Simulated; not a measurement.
# The valence band of RbNO3 as photoemission sees it

Wanted: projected DOS of RbNO3, weighted into photoemission and X-ray emission spectra, at several levels of theory.

Program: an electronic-structure code. Level of theory: DFT, LDA, plane-wave PAW, default files, scalar-relativistic, in the first sound run; inputs show where later runs differ. Results are calculated unless marked as measured.

**1. The structure**

The structure is trigonal, space group R32 (No. 155). Conventional cell: a = 6.160 Å, b = 6.160 Å, c = 9.259 Å, α = 90.00°, β = 90.00°, γ = 120.00°. Nearest to Rb lie 6 O at 2.97 Å. Nearest to O lie 1 N at 1.27 Å and 2 Rb at 2.97 Å. Nearest to N lie 3 O at 1.27 Å. Farther neighbours and most contacts between anions are not listed.

**2. Self-consistent run, DOS and bands**

First the ground state, then the DOS by atom and shell, which the cross sections turn into spectra. The DOS is taken on a denser mesh than the density.

Input file input.yaml:

```yaml
crystal:
  lattice:
    - [3.0800599546, 1.7782734439, 3.0863364188]
    - [-3.0800599546, 1.7782734439, 3.0863364188]
    - [0.0, -3.5565468878, 3.0863364188]
  atoms:
    - { symbol: Rb, position: [0.5, 0.5, 0.5] }
    - { symbol: O, position: [0.793427, 0.206573, 0.0] }
    - { symbol: O, position: [0.206573, 0.0, 0.793427] }
    - { symbol: O, position: [0.0, 0.793427, 0.206573] }
    - { symbol: "N", position: [0.0, 0.0, 0.0] }
kpoints:
  mp_grid: { grid: [6, 6, 6] }
  band_path:
    path:
      - [[0.0, 0.0, 0.0], [0.5, 0.5, 0.5], [0.612014, 0.387986, 0.5]]
      - [[0.5, -0.387986, 0.387986], [0.5, 0.0, 0.0], [0.0, 0.0, 0.0], [0.443993, -0.443993, 0.0]]
      - [[0.556007, 0.0, 0.443993], [0.5, 0.0, 0.5], [0.0, 0.0, 0.0]]
    npoints: 12
scf:
  occupations: { method: fermi_dirac, width: 0.02 }
  n_extra_bands: 14
hamiltonian:
  xc: lda
  pseudopotentials: { kind: paw }
output:
  forces: true
  stress: true
  dos:
    projected: true
    de: 0.05
    e_range: [-30, 12]
    nscf_kmesh: { grid: [10, 10, 10] }
  fatbands: true
```

The run is started by

```sh
$ dft run input.yaml --threads 2 --pin off --max-ram 4096MiB --backend cpu --events-out ev --progress --plain --runs-dir out
```

Numbers of over 12 decimals in the logs are rounded to 6 here.

What it wrote:

```text
scf.n_extra_bands = 14 over 16 filled bands (N_el = 32.0): the run solves 30 bands
Engine: dft, aarch64-unknown-linux-gnu
Pseudopotentials: kind: paw
Pseudopotential: Rb, paw, valence charge 9, recommended cutoff 420 eV (normal), Rb.paw
Pseudopotential: O, paw, valence charge 6, recommended cutoff 420 eV (normal), O.paw
Pseudopotential: N, paw, valence charge 5, recommended cutoff 420 eV (normal), N.paw
Functional definition: SPW92
  exchange = slater_x
  correlation = pw_c
Crystal: 5 atoms, lattice volume = 101.427 Å³
Basis set: ecut = 420 eV, 1979 PW (Γ)
Bands: 30, of which v1, the nominal top of the filled ones, is band 16 counted from 1 (15 counted from 0)
Symmetry: 6 space group operations
Space group: R32 (ITA 155), of the structure as read, at distance tolerance 4.7e-5 Å
k-points: 32 of 216 (time reversal used)
Non-local potential: Rb, projectors of the file, l = 0: 3, l = 1: 2, l = 2: 2
Non-local potential: O, projectors of the file, l = 0: 2, l = 1: 2, l = 2: 1
Non-local potential: N, projectors of the file, l = 0: 2, l = 1: 2, l = 2: 1
PAW form: soft (Blöchl's): semilocal exchange-correlation on the pseudo side does not see the compensation charge
PAW frozen core: Rb, regenerated for the run's functional, and the local potential with it (the file was generated under x = pbe(κ = 0.804, μ = 0.219515), c = pbe(β = 0.066725))
PAW frozen core: O, regenerated for the run's functional, and the local potential with it (the file was generated under x = pbe(κ = 0.804, μ = 0.219515), c = pbe(β = 0.066725))
PAW frozen core: N, regenerated for the run's functional, and the local potential with it (the file was generated under x = pbe(κ = 0.804, μ = 0.219515), c = pbe(β = 0.066725))
PAW one-centre angular grid: Rb, 110 points (default); XC on 64 Gauss nodes
PAW one-centre angular grid: O, 110 points (default); XC on 64 Gauss nodes
PAW one-centre angular grid: N, 110 points (default); XC on 64 Gauss nodes
Initial density: superposition of atomic densities (neutral atoms: chi_scale 0, normalization atom), corrected by the library's trained network
Initial wavefunctions: pseudopotential atomic-orbital guess
Functional: x = slater, c = lda
SCF iter   1: F=—  HF=-5207.655417 eV  |F-HF|=—  |Δ(HF+E_count)|=         —  Δρ=9.32e-3  dr2=7.36e-2  ethr=1.77e-3  ⟨swp⟩=6.1  Hψ=5092  notcnv=0  defer=25
preconditioner: auto → Resta (q_TF=auto, 2.251 Å⁻¹)  ε∞=2.3  [insulator: Δε(μ)=2.778 eV  Ē_g=17.012 eV  σ=0.020 eV  W_gap=1.00  n_scr=20 (ndim 8)  ℏωp=19.5 eV  f_vac=0.267  D(μ)=0.00/eV (n_scr^D=0)  ε∞_Penn≈2.3]
SCF iter   2: F=—  HF=-5207.633632 eV  |F-HF|=—  |Δ(HF+E_count)|=   2.18e-2  Δρ=3.27e-3  dr2=7.00e-3  ethr=2.30e-4  ⟨swp⟩=2.2  Hψ=1628  notcnv=0  defer=271
SCF iter   3: F=—  HF=-5207.632323 eV  |F-HF|=—  |Δ(HF+E_count)|=   1.31e-3  Δρ=1.47e-3  dr2=1.75e-3  ethr=2.19e-5  ⟨swp⟩=2.0  Hψ=1362  notcnv=0  defer=272
SCF iter   4: F=—  HF=-5207.632017 eV  |F-HF|=—  |Δ(HF+E_count)|=   3.06e-4  Δρ=5.23e-4  dr2=1.96e-4  ethr=5.46e-6  ⟨swp⟩=2.0  Hψ=1043  notcnv=0  defer=272
SCF iter   5: F=—  HF=-5207.632039 eV  |F-HF|=—  |Δ(HF+E_count)|=   2.23e-5  Δρ=9.09e-5  dr2=6.44e-6  ethr=6.13e-7  ⟨swp⟩=2.8  Hψ=1203  notcnv=0  defer=272
SCF iter   6: F=—  HF=-5207.632055 eV  |F-HF|=—  |Δ(HF+E_count)|=   1.52e-5  Δρ=1.46e-5  dr2=2.21e-7  ethr=2.01e-8  ⟨swp⟩=2.6  Hψ=1094  notcnv=0  defer=272
SCF iter   7: F=-5207.632055 eV  HF=-5207.632055 eV  |F-HF|=6.47e-9  |Δ(HF+E_count)|=   1.53e-7  Δρ=2.03e-6  dr2=3.94e-9  ethr=3.13e-10  ⟨swp⟩=10.6  Hψ=5349  notcnv=0
SCF 1 converged in 7 iterations: F = -5207.632055 eV  dr2 = 3.94e-9
  greatest PAW one-centre occupation: 0.973 electrons in one spin orbital (limit 2), on the Rb atom at site 0 (counted from 0), in its partial waves of l = 0
NSCF: frozen V_eff on 87 k-points
NSCF: frozen V_eff on 116 k-points
SCF converged after 7 iterations
Free energy (F): -5207.632055 eV
Harris-Foulkes:  -5207.632055 eV  (|F-HF|=6.47e-9)
Internal energy: -5207.632055 eV  (E = F + TS)
E sigma→0 (E₀):  -5207.632055 eV
Fermi energy:    2.217213 eV
--- Per-component energies (eV) ---
  E_band       = -281.314789
  E_kinetic    = 840.638400
  E_local      = -2668.270126  (includes V_loc(G=0)·N_el)
  E_nonlocal   = 374.174575
  E_hartree    = 913.040727
  E_xc         = -400.365596
  E_vxc        = -484.677310  (∫ρ·V_xc dr)
  E_paw        = -3082.092151  (= ΣΔE_a)
  E_vpaw       = -169.270210  (= ΣTr[D̂ρ^β])
  E_aug_tail   = 0.007458  (compensation charges beyond the density's cutoff)
  E_ewald      = -1185.407409
  E_core_change = 0.642068  (= ΣΔE_core)
  E_smearing   = -0.000000  (= −TS)
  E_closure    = 0.000000  (closes the sum)
  Σ components = -5207.632055   (vs F -5207.632055, Δ=0.00e0)
--- Forces (eV/Å), atoms counted from 1 ---
  atom   1  Rb     0.00000000     0.00000000    -0.00000000
  atom   2  O      1.46433485     0.00000000     0.00000000
  atom   3  O     -0.73216743    -1.26815118    -0.00000000
  atom   4  O     -0.73216743     1.26815118    -0.00000000
  atom   5  N      0.00000000     0.00000000     0.00000000
  max |Σ_I F_I| component: 1.16e-17 eV/Å
--- Stress (GPa, compression-positive) ---
       -7.429694      -0.000000      -0.000000
        0.000000      -7.429694      -0.000000
       -0.000000       0.000000      -1.257400
  P = ⅓ Tr σ = -5.3723 GPa (-53.723 kbar)
--- Band table (eV; the first three rows and the last of 32) ---
  k-point 0: bands = [... 12 lower, -1.1349, -1.0314, -1.0314, 0.7501, 4.5130, 4.9576, 7.9497, 7.9497, ... 10 higher]
  k-point 1: bands = [... 12 lower, -1.1372, -1.0849, -0.9085, 0.7202, 4.4152, 5.3095, 7.8450, 8.0343, ... 10 higher]
  k-point 2: bands = [... 12 lower, -1.1694, -1.0764, -0.7696, 0.6600, 4.2842, 6.1264, 7.6501, 7.9146, ... 10 higher]
  k-point 31: bands = [... 12 lower, -1.2513, -0.6527, -0.6527, 0.5873, 3.6272, 8.0671, 8.4696, 9.1784, ... 10 higher]
```

Elapsed: 22 s, on 2 threads of Arm Neoverse V2, shared host; peak memory 0.42 GiB.

Reading the cycles: dr2 is the Hartree energy of the density residual (eV), the measure of convergence; HF is the Harris–Foulkes estimate of the energy, which meets the free energy F at convergence.

This step gave:

* free energy: -5207.6321 eV
* Fermi energy: 2.217 eV
* symmetry operations: 6
* pressure: -5.372 GPa
* gap on the k-mesh: 2.877 eV
* zero of energy: valence-band maximum
* share of occupied states in no projected shell: 0.0065 of the occupied states in the window
* gap on the path: 2.877 eV
* least direct gap on the path: 3.040 eV
* valence top on path: 0 eV

Electronic bands along the path, in eV, zero at the valence-band maximum; v1 is the highest filled band, c1 the lowest empty one:

```csv
point,v4,v3,v2,v1,c1,c2
Γ,-1.89,-1.78,-1.78,0.00,3.76,4.21
halfway,-2.00,-1.72,-1.34,-0.09,3.18,5.81
T,-2.00,-1.40,-1.40,-0.16,2.88,7.32
halfway,-1.99,-1.43,-1.41,-0.15,2.92,7.30
H2,-1.97,-1.49,-1.41,-0.12,3.02,7.25
jump to H0,-1.97,-1.49,-1.41,-0.12,3.02,7.25
halfway,-1.91,-1.75,-1.44,-0.04,3.42,6.66
L,-1.93,-1.82,-1.46,-0.12,3.48,6.32
halfway,-1.91,-1.83,-1.59,-0.06,3.60,4.93
Γ,-1.89,-1.78,-1.78,0.00,3.76,4.21
halfway,-1.89,-1.76,-1.58,-0.07,3.58,5.29
S0,-1.93,-1.80,-1.37,-0.01,3.38,6.24
jump to S2,-1.93,-1.80,-1.37,-0.01,3.38,6.24
halfway,-1.93,-1.81,-1.36,-0.01,3.37,6.25
F,-1.93,-1.81,-1.36,-0.01,3.37,6.26
halfway,-1.96,-1.80,-1.47,-0.05,3.46,5.40
Γ,-1.89,-1.78,-1.78,0.00,3.76,4.21
```

Of the projections kept (Rb s, Rb p, O s, O p, N s, N p, not projected), the largest for each band there; the rest of the weight can lie on other orbitals:

```csv
point,v4,v3,v2,v1,c1,c2
Γ,O p 0.98,O p 0.99,O p 0.99,O p 0.99,O p 0.61,Rb s 0.78
T,O p 0.98,O p 0.99,O p 0.99,O p 0.99,O p 0.51,not projected 0.62
H2,O p 0.98,O p 0.98,O p 0.99,O p 0.99,O p 0.55,not projected 0.91
H0,O p 0.98,O p 0.98,O p 0.99,O p 0.99,O p 0.55,not projected 0.91
L,O p 0.98,O p 0.98,O p 0.99,O p 0.99,O p 0.57,Rb s 0.74
Γ,O p 0.98,O p 0.99,O p 0.99,O p 0.99,O p 0.61,Rb s 0.78
```

The electronic bands as a text plot (rows in eV, shown from -8.0 to 4.2 only; labels by their first letter):

```
    4.0 |++                             +++++                   +
    3.4 |  ++++           ++++++++++++++     +++++++++++++++++++
    2.9 |      +++++++++++
    2.4 |
    1.9 |
    1.4 |
    0.9 |
    0.4 |
   -0.1 |********************************************************
   -0.6 |
   -1.1 |      ******                              ******
   -1.6 |********************************************************
   -2.2 | *******************************  **********************
   -2.7 |
   -3.2 |
   -3.7 |
   -4.2 |
   -4.7 |
   -5.2 |
   -5.7 |
   -6.2 |
   -6.7 |********************************************************
   -7.2 |*******          ***************************************
   -7.7 |       **********
         Γ           T H|H       L       Γ         S|SF         Γ
```

The DOS has structure finer than the step of the table below, so its rows give means over 1 eV, whole bins alone (the curve runs from -26.5 to 13.0 eV). Peaks (eV: height): total -25.0: 20, -24.6: 20, -19.6: 25.9, -6.8: 18.2; O 2p -6.8: 9.14, -1.9: 15.6, -1.4: 10.5, -0.1: 13.7; Rb 4p -9.5: 3.13, -8.8: 16.4, -8.4: 4.82; O 2s -25.0: 7.82, -19.6: 15.4, -9.5: 3.13, -6.8: 4.71; N 2p -19.6: 8.91, -7.4: 5.57, -6.8: 2.55, 3.4: 2.23.

* holds the states left over by the projection beside any projected weight of its own. The DOS by E, zero at the valence-band maximum; means over each step; 7 of 9 lines; values in states/eV/cell:

```csv
E (eV),total,O 2p,Rb 4p,O 2s,N 2p,Rb 5p*,N 2s
-26,0,0,0,0,0,0,0
-25,4.00,0.342,4.0e-4,0.792,0.00110,0,0.825
-24,0,0,0,0,0,0,0
-23,0,0,0,0,0,0,0
-22,0,0,0,0,0,0,0
-21,0,0,0,0,0,0,0
-20,3.30,0.167,0.00174,1.96,1.14,0,1.8e-5
-19,0.695,0.0355,2.8e-4,0.414,0.239,0,0
-18,0,0,0,0,0,0,0
-17,0,0,0,0,0,0,0
-16,0,0,0,0,0,0,0
-15,0,0,0,0,0,0,0
-14,0,0,0,0,0,0,0
-13,0,0,0,0,0,0,0
-12,0,0,0,0,0,0,0
-11,0,0,0,0,0,0,0
-10,0.939,0.238,0.311,0.297,0.00150,0.00755,0.0636
-9,5.46,0.529,4.28,0.453,0.0541,0.0140,0.0903
-8,2.17,0.418,1.05,0.298,0.334,0.0137,0.0583
-7,5.43,2.60,0.131,1.03,1.39,0.244,4.6e-4
-6,0,0,0,0,0,0,0
-5,0,0,0,0,0,0,0
-4,0,0,0,0,0,0,0
-3,0,0,0,0,0,0,0
-2,6.49,6.31,0,0.00395,0.00604,0.112,1.4e-4
-1,1.51,1.49,0,7.1e-4,8.4e-4,0.0148,6.3e-5
0,2.00,1.98,0,1.4e-4,4.4e-4,0.0174,1.2e-5
1,0,0,0,0,0,0,0
2,0,0,0,0,0,0,0
3,1.53,0.862,0,0.00346,0.550,0.0681,3.2e-4
4,0.495,0.275,0,0.00521,0.176,0.0122,2.9e-4
5,0.352,0.0227,0,0.0432,0.00452,0.0155,0.00521
6,1.20,0.0590,0,0.0614,0.0182,0.403,0.0174
7,3.36,0.223,0,0.0630,0.0680,2.47,0.160
8,2.10,0.150,0,0.0308,0.0399,1.60,0.117
9,2.77,0.285,0,0.0393,0.0329,2.05,0.286
10,3.32,0.225,0,0.0521,0.141,2.71,0.143
11,3.67,0.246,0,0.0390,0.0978,3.09,0.146
12,3.16,0.267,0,0.0718,0.281,2.51,0.00695
```

This run's widths, added to any smearing of the DOS itself: Gaussian 0.2 eV, Lorentzian 0.2 eV plus 0.05 an eV of depth. Intensity against binding energy, zero at the valence-band maximum; values in % of the maximum within 13 eV:

```csv
binding energy (eV),40.8 eV,100 eV,1486.7 eV,8047.8 eV
-1,1.40,1.42,0.343,0.256
0,47.7,47.7,4.33,0.822
1,11.3,11.3,1.31,0.495
2,93.7,93.7,8.64,1.88
3,3.92,3.97,0.952,0.670
4,1.69,1.76,1.05,0.909
5,1.90,2.04,1.72,1.49
6,5.42,6.05,4.43,3.50
7,38.6,43.3,24.1,16.8
8,14.2,14.1,30.8,29.4
9,18.5,17.3,81.0,80.5
10,5.50,6.90,16.0,14.7
11,1.41,1.64,3.89,3.73
12,0.751,0.886,1.90,1.88
13,0.526,0.652,1.25,1.28
14,0.442,0.589,1.00,1.05
15,0.441,0.633,0.957,1.01
16,0.531,0.815,1.10,1.13
17,0.811,1.30,1.57,1.50
18,1.76,2.90,3.14,2.60
19,6.96,11.5,11.5,8.04
20,8.40,13.9,14.0,9.96
21,2.06,3.53,4.26,4.59
22,1.03,1.98,3.44,5.68
23,0.982,2.32,5.80,11.9
24,2.01,5.70,17.9,40.1
25,4.67,12.0,28.3,56.7
26,1.66,4.06,8.54,16.1
```

Maxima picked by a test of local sharpness, so broad peaks and shoulders can be missing; peaks within 0.45 eV of a curve's cut are left out. Valence peaks, by row:

```csv
photon energy (eV),binding energy (eV),height (% of the maximum within 13 eV),main shell,its share (%)
40.8,24.98,4.685,O 2p,39.16
40.8,19.58,12.65,N 2p,57.9
40.8,8.776,21.76,Rb 4p,61.38
40.8,6.876,40.78,O 2p,68.78
40.8,1.926,100,O 2p,99.76
40.8,0.07618,53.7,O 2p,99.82
100,24.88,12.24,O 2s,32.36
100,19.58,20.88,O 2s,67.86
100,9.426,18.15,O 2p,37.4
100,8.726,19.33,Rb 4p,41.2
100,6.876,46.75,O 2p,59.96
100,1.926,100,O 2p,99.7
100,0.07618,53.69,O 2p,99.78
1487,24.68,32.1,Rb 4s,75.24
1487,19.58,20.61,O 2s,94.43
1487,8.776,100,Rb 4p,93.55
1487,6.876,25.69,O 2s,64.56
1487,1.926,9.142,O 2p,92.17
1487,0.07618,4.852,O 2p,93.33
8048,24.63,69.33,Rb 4s,93.3
8048,19.58,13.94,O 2s,88.83
8048,8.776,100,Rb 4p,96.05
8048,6.926,17.52,O 2s,58.51
```

The intensity has structure finer than the step of the table below, so its rows give means over 1 eV, whole bins alone (the curve runs from -26.5 to 1.40 eV). Peaks (eV: height): O K -6.9: 27.6, -1.9: 99.4, -0.1: 54.0; O K, E along x -6.9: 38.2, -2.0: 108, -0.1: 79.7; O K, E along y -6.9: 38.2, -2.0: 108, -0.1: 79.7; O K, E along z -7.5: 27.6, -1.5: 155; N K -19.6: 53.9, -7.4: 98.3.

Shapes are the site's partial DOS without matrix elements, which overweights lines from ligand s bands. Intensity against emission energy less the core level's binding energy, zero at the valence-band maximum; means over each step; 7 of 8 lines; values in % of the unpolarised maximum:

```csv
emission energy less the core level's binding energy (eV),O K,"O K, E along x","O K, E along y","O K, E along z",N K,"N K, E along x","N K, E along y"
-26,0.652,0.967,0.967,0.0207,0.435,0.624,0.624
-25,1.56,2.32,2.32,0.0342,0.618,0.892,0.892
-24,0.726,1.07,1.07,0.0323,0.897,1.31,1.31
-23,0.274,0.399,0.399,0.0250,1.45,2.13,2.13
-22,0.195,0.280,0.280,0.0254,2.82,4.18,4.18
-21,0.280,0.406,0.406,0.0279,7.80,11.6,11.6
-20,0.904,1.34,1.34,0.0322,34.8,52.2,52.2
-19,0.790,1.17,1.17,0.0365,30.1,45.0,45.0
-18,0.236,0.333,0.333,0.0414,6.76,10.1,10.1
-17,0.138,0.183,0.183,0.0487,2.63,3.84,3.84
-16,0.119,0.150,0.150,0.0586,1.44,2.02,2.02
-15,0.125,0.151,0.151,0.0721,0.963,1.27,1.27
-14,0.148,0.176,0.176,0.0917,0.756,0.903,0.903
-13,0.196,0.234,0.234,0.122,0.691,0.712,0.712
-12,0.299,0.362,0.362,0.173,0.746,0.632,0.632
-11,0.602,0.764,0.764,0.277,0.992,0.665,0.665
-10,3.01,4.22,4.22,0.602,1.87,1.01,1.01
-9,5.67,7.43,7.43,2.14,6.27,3.21,3.21
-8,7.25,5.74,5.74,10.3,34.1,5.11,5.11
-7,20.3,24.4,24.4,12.2,64.9,41.0,41.0
-6,4.19,5.56,5.56,1.46,8.93,8.34,8.34
-5,1.16,1.31,1.31,0.856,2.07,1.47,1.47
-4,1.18,1.19,1.19,1.17,0.983,0.660,0.660
-3,3.86,3.99,3.99,3.60,0.605,0.415,0.415
-2,63.0,54.9,54.9,79.0,0.762,0.674,0.674
-1,19.7,6.49,6.49,46.0,0.361,0.248,0.248
0,21.7,31.3,31.3,2.40,0.256,0.170,0.170
```

Sums over each group's atoms; left-over states aren't shared out by site. Site centres, by row:

```csv
group,element,shell,occupied states,centre of occupied part (eV),centre up to the window's top (eV)
Rb1,Rb,4s,1.981,-24.62,-24.62
Rb1,Rb,5s,0.2053,-10.15,4.914
Rb1,Rb,4p,5.767,-8.758,-8.758
O2,O,2s,5.253,-15.77,-13.6
O2,O,2p,14.11,-3.909,-1.947
N5,N,2s,1.038,-21.72,-7.583
N5,N,2p,3.166,-12.62,-5.26
```

The broadened DOS, unweighted empty DOS has structure finer than the step of the table below, so its rows give means over 0.5 eV, whole bins alone (the curve runs from -0.951 to 12.3 eV). Peaks (eV: height): 3.45: 3.01, 7.15: 4.04, 8.55: 3.18, 10.75: 4.58.

Broadened DOS, unweighted empty DOS against E, zero at the valence-band maximum; means over each step:

```csv
E (eV),"broadened DOS, unweighted empty DOS (states/eV/cell)"
2.0,8.1e-5
2.5,0.0463
3.0,1.16
3.5,2.47
4.0,0.339
4.5,0.147
5.0,0.351
5.5,0.603
6.0,1.18
6.5,2.05
7.0,3.59
7.5,2.86
8.0,1.82
8.5,2.97
9.0,2.60
9.5,3.27
10.0,3.44
10.5,3.90
11.0,3.65
11.5,2.44
12.0,3.06
```

Recipe: projected DOS times atomic cross section and asymmetry factor (unpolarised light, 54.7° from the beam), occupied states only, Fermi edge at 77 K, a Lorentzian width of 0.2 eV growing by 0.05 eV per eV of binding energy, and a resolution of 0.2 eV. Curves are cut 10 eV under the photon energy, above any shell that the free atom's threshold puts out of reach, or at the lower edge of the window: 26.5 eV at 40.8 eV, 26.5 eV at 100 eV, 26.5 eV at 1486.7 eV and 26.5 eV at 8047.8 eV. A star in tables and legends marks shells that hold the states left over by the projection (0.7 % of the filled ones), a stand-in for orbitals that the files don't project on. Matrix elements of the solid and inelastic losses aren't modelled, nor non-dipole terms, which matter above 3 keV.

Share of each shell in the spectrum's area (%), by photon energy:

```csv
shell,40.8 eV,100 eV,1486.7 eV,8047.8 eV
Rb 4s,0.3,2.5,18.0,41.6
Rb 4p,7.8,4.1,45.9,40.9
O 2s,6.5,20.6,27.3,15.1
O 2p,70.8,61.3,5.0,0.5
N 2s,1.6,3.5,3.2,1.6
N 2p,13.0,8.0,0.5,0.0
```

At this level the gap is 2.88 eV on the path.

(Continued in part 2 of 3.)

[Logs are printed without paths, hosts, clocks, repeated set-up lines and the standing remarks that a program may print on its own settings, such as how far it seeks lower states.]

[Hosts, paths, dates, database ids (printed as entryN), source tags and the programs' standing remarks are cut or masked in the printed files.]

[Maps of the electrostatic potential energy from the program leave out the sawtooth potential of an applied field or a dipole correction, so their vacuum need not be flat; work functions include it.]

[Peak lists hold at most the 14 tallest peaks of each spectrum; further lines can be left out.]
